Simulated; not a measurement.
## Quasiparticle gap of SiC (Moissanite)

Aim: the quasiparticle gap of SiC (Moissanite), starting from HSE06.

Main program and level: unnamed code; HSE06, then G0W0 on it, plane waves, PAW.

**Experimental background.**

- Gap 3 eV: optical absorption onset, approximate; UV-Vis-NIR transmission; bulk crystal (400 micron semi-insulating 6H-SiC wafer) (“Effects of energetic ion irradiation on WSe2/SiC heterostructures”, 2017, pmc:5482891).

- Gap 3.03 eV: indirect gap, experimental literature value; quoted from earlier experiment; bulk crystal (quoted in “Charge spill-out and work function of few-layer graphene on SiC(0001)”, 2018, arxiv:1806.04908).

- Gap 3.02 eV: band gap at cryogenic temperature; bulk crystal (literature value) (quoted in “Silicon carbide diodes for neutron detection”, 2020, arxiv:2009.14696).

Report form: the programs' logs are mostly left out.

In doubt: masses and optical values from hybrid runs of this build are listed as unsure (step 3), which bears on the screening that GW takes from such a start.

### Step 1. The structure

It takes space group P6_3mc (No. 186, hexagonal). The conventional cell has a = 3.081 Å, b = 3.081 Å, c = 15.125 Å, α = 90.00°, β = 90.00°, γ = 120.00°. Nearest to Si lie 4 C at 1.88 to 1.90 Å. Si has 4 C at 1.89 Å nearest. Nearest to Si lie 4 C at 1.89 Å. Nearest to C lie 4 Si at 1.88 to 1.89 Å. Nearest to C lie 4 Si at 1.89 Å. C has 4 Si at 1.89 to 1.90 Å nearest. Farther neighbours are not listed.

The cell and positions come from the Crystallography Open Database and are kept as given unless a step says otherwise. The default PAW set here is soft_2. Its files were made with PBE.

### Step 2. The starting point: HSE06

HSE06 mixes in a quarter of exact exchange at short range. Exchange couples all pairs of k points, which makes a full band path dear, so levels are read on the mesh and at chosen points.

This step: DFT, HSE06, plane waves, PAW.

input.yaml reads:

```yaml
crystal:
  lattice:
    - [3.081, 0.0, 0.0]
    - [-1.5405, 2.6682242691, 0.0]
    - [0.0, 0.0, 15.1248]
  atoms:
    - { symbol: Si, position: [0.0, 0.0, 0.0] }
    - { symbol: Si, position: [0.0, 0.0, 0.5] }
    - { symbol: Si, position: [0.3333333333, 0.6666666667, 0.1664] }
    - { symbol: Si, position: [0.6666666667, 0.3333333333, 0.6664] }
    - { symbol: Si, position: [0.6666666667, 0.3333333333, 0.3329] }
    - { symbol: Si, position: [0.3333333333, 0.6666666667, 0.8329] }
    - { symbol: C, position: [0.3333333333, 0.6666666667, 0.0412] }
    - { symbol: C, position: [0.6666666667, 0.3333333333, 0.5412] }
    - { symbol: C, position: [0.6666666667, 0.3333333333, 0.208] }
    - { symbol: C, position: [0.3333333333, 0.6666666667, 0.708] }
    - { symbol: C, position: [0.0, 0.0, 0.3746] }
    - { symbol: C, position: [0.0, 0.0, 0.8746] }
kpoints:
  mp_grid: { grid: [6, 6, 2] }
  band_path:
    path:
      - [0.0, 0.0, 0.0]
      - [0.5, 0.0, 0.0]
      - [0.33333333, 0.33333333, 0.0]
      - [0.0, 0.0, 0.5]
      - [0.5, 0.0, 0.5]
      - [0.33333333, 0.33333333, 0.5]
      - [0.5, 0.0, 0.2]
    npoints: 1
hamiltonian:
  xc: hse06
scf:
  occupations: { method: fixed }
  n_extra_bands: 8
output:
  eigenvalues: true
```

Command:

```sh
$ dft run input.yaml --threads 3 --pin off --max-ram 92160MiB --backend cuda --events-out ev --progress --plain --runs-dir out --devices 1 --max-vram 13GiB  # rebuilt from the run's record
```

The job ended after 29 s (1 × NVIDIA H100 80GB HBM3 (shared by 6 runs) with 3 threads of AMD EPYC 7R13 (Zen 3), shared host; peak memory 1.5 GiB).

Numbers from this step:

```
gap                     : 2.903 eV
valence top at          : Γ
conduction bottom at    : M
least direct gap        : 4.116 eV
exact-exchange fraction : 0.25
```

The gap is indirect, with the least direct gap 1.21 eV higher.

### Step 3. One-shot GW

Now the one-shot GW correction: screening in the RPA, then the self-energy of the levels asked for.

This step: G0W0 on HSE06, plane waves, PAW.

input.yaml, the sections that differ from step 2:

```yaml
kpoints:
  mp_grid: { grid: [6, 6, 2] }
scf:
  occupations: { method: fixed }
gw:
  n_empty_bands: 265
  ecut_chi: 96
  qp_bands: [v4, c4]
  qp_kpoints: band_edges
  screening: { model: contour_deformation }
# crystal, hamiltonian: as in step 2
# output: removed
```

Elapsed: 65 s, on 1 × NVIDIA H100 80GB HBM3 (shared by 6 runs) with 3 threads; peak memory 2 GiB; 91 s of CPU time.

This step gave:

```yaml
bands_summed: 289
rpa_eps_infinity_on_this_mesh_eigenvalues: 5.673, 5.764, 5.764
plane_waves_in_the_screening_matrix: 295
q_points_in_the_mesh: 72
g0w0_gap_on_the_mesh: 3.089 eV
k_of_the_valence_top: 0, 0, 0
k_of_the_conduction_bottom: 0, -0.5, 0
starting_gap_on_the_mesh: 2.903 eV
z_at_the_valence_top: 0.8140
z_at_the_conduction_bottom: 0.8356
least_direct_g0w0_gap_on_the_computed_points: 4.338 eV
```

The gap on the mesh goes from 2.90 eV to 3.09 eV, a correction of +0.19 eV. Between the two edge states, bare exchange in place of the xc potential would open the gap by 6.11 eV, and correlation takes back 5.92 eV.

Limits: finite bands, cutoff and mesh. v1 is the top filled band, c1 the lowest empty one. The levels before and after the correction (eV, zero at the valence-band top of each column):

|  | conduction bottom | valence top |
| --- | --- | --- |
| HSE06 | 2.90 | 0.00 |
| G0W0 | 3.09 | 0.00 |

|  | level | occupation | energy (eV) |
| --- | --- | --- | --- |
| HSE06 | Γ v3 | 2 | -0.031 |
| HSE06 | Γ v2-v1 | 2 | 0.000 |
| HSE06 | Γ c1 | 0 | 6.351 |
| HSE06 | Γ c2 | 0 | 6.533 |
| HSE06 | Γ c3 | 0 | 6.950 |
| HSE06 | (0 -0.5 0) v3 | 2 | -1.930 |
| HSE06 | (0 -0.5 0) v2 | 2 | -1.776 |
| HSE06 | (0 -0.5 0) v1 | 2 | -1.213 |
| HSE06 | (0 -0.5 0) c1 | 0 | 2.903 |
| HSE06 | (0 -0.5 0) c2 | 0 | 3.118 |
| HSE06 | (0 -0.5 0) c3 | 0 | 4.219 |
| G0W0 | Γ v3 | 2 | -0.029 |
| G0W0 | Γ v2-v1 | 2 | 0.000 |
| G0W0 | Γ c1 | 0 | 6.654 |
| G0W0 | Γ c2 | 0 | 6.832 |
| G0W0 | Γ c3 | 0 | 7.243 |
| G0W0 | (0 -0.5 0) v3 | 2 | -1.994 |
| G0W0 | (0 -0.5 0) v2 | 2 | -1.836 |
| G0W0 | (0 -0.5 0) v1 | 2 | -1.249 |
| G0W0 | (0 -0.5 0) c1 | 0 | 3.089 |
| G0W0 | (0 -0.5 0) c2 | 0 | 3.305 |
| G0W0 | (0 -0.5 0) c3 | 0 | 4.414 |

Mean over the mesh in bins of 0.25 1/Å. Table of static inverse dielectric function, diagonal by length of q+G:

| length of q+G (Å⁻¹) | static inverse dielectric function, diagonal |
| --- | --- |
| 0.21 | 0.187 |
| 0.49 | 0.227 |
| 0.76 | 0.279 |
| 1.03 | 0.338 |
| 1.26 | 0.396 |
| 1.51 | 0.453 |
| 1.76 | 0.513 |
| 2.01 | 0.569 |
| 2.24 | 0.618 |
| 2.50 | 0.669 |
| 2.77 | 0.716 |
| 3.01 | 0.754 |
| 3.24 | 0.787 |
| 3.50 | 0.820 |
| 3.76 | 0.849 |
| 4.00 | 0.875 |
| 4.25 | 0.898 |
| 4.50 | 0.919 |
| 4.75 | 0.938 |
| 4.95 | 0.950 |

How the two edges are built up, in eV (the quasiparticle level is the starting level plus Σx plus Σc less Vxc):

| run | edge | start | Σx | Σc | Vxc | Z | QP |
| --- | --- | --- | --- | --- | --- | --- | --- |
| G0W0 | valence top | 8.91 | -18.39 | 2.14 | -16.31 | 0.81 | 8.98 |
| G0W0 | conduction bottom | 11.81 | -7.25 | -3.78 | -11.28 | 0.84 | 12.07 |

For a hybrid start, Vxc holds its share of exact exchange.

### Step 4. Results

```yaml
hse06_gap: 2.90 eV, indirect
g0w0_gap_on_the_mesh: 3.09 eV, from k = Γ to k = (0.000, -0.500, 0.000)
gw_settings: 6×6×2 mesh, 265 empty bands, screening to 96 eV
known_limits: not at the basis limit
```

In words: G0W0 changes the gap by +0.19 eV, from 2.90 eV to 3.09 eV on the mesh: the valence edge shifts by +0.07 eV and the conduction edge by +0.25 eV on the run's own scale. Z is 0.81 and 0.84 at the edges, as usual for well-defined quasiparticles. The GW step took 65 s, about 2.2 times the 29 s of the HSE06 step. Bands and cutoff are finite, so the gap is not at the basis limit. The miss can reach some tenths of an eV and take either sign; the mesh is an error of its own. Against experiment, by G0W0@HSE06: the gap of 3.09 eV lies +0.09 eV from the measured 3 eV (optical, 2017); the gap of 3.09 eV lies +0.06 eV from the measured 3.03 eV (indirect, quoted 2018); the gap of 3.09 eV lies +0.07 eV from the measured 3.02 eV (kind not stated, quoted 2020). An exciton line or allowed optical edge lies below the quasiparticle gap by the binding energy; a forbidden edge can push the onset above it. The calculation has static nuclei and no excitons; a measured gap holds zero-point and thermal motion, which mostly lowers it.

[Paths, hosts, dates, memory and timing lines, banners, echoed tables and standing remarks are left out of the program output.]

[Logs are printed without paths, hosts, clocks, repeated set-up lines and the standing remarks that a program may print on its own settings, such as how far it seeks lower states.]

[Runs of the session that timed out or met a known fault of the program may be left out.]

[Cells called generated may have been cut or substituted from an entry of the Crystallography Open Database or the Materials Project.]

[Hosts, paths, dates, database ids (printed as entryN), source tags and the programs' standing remarks are cut or masked in the printed files.]
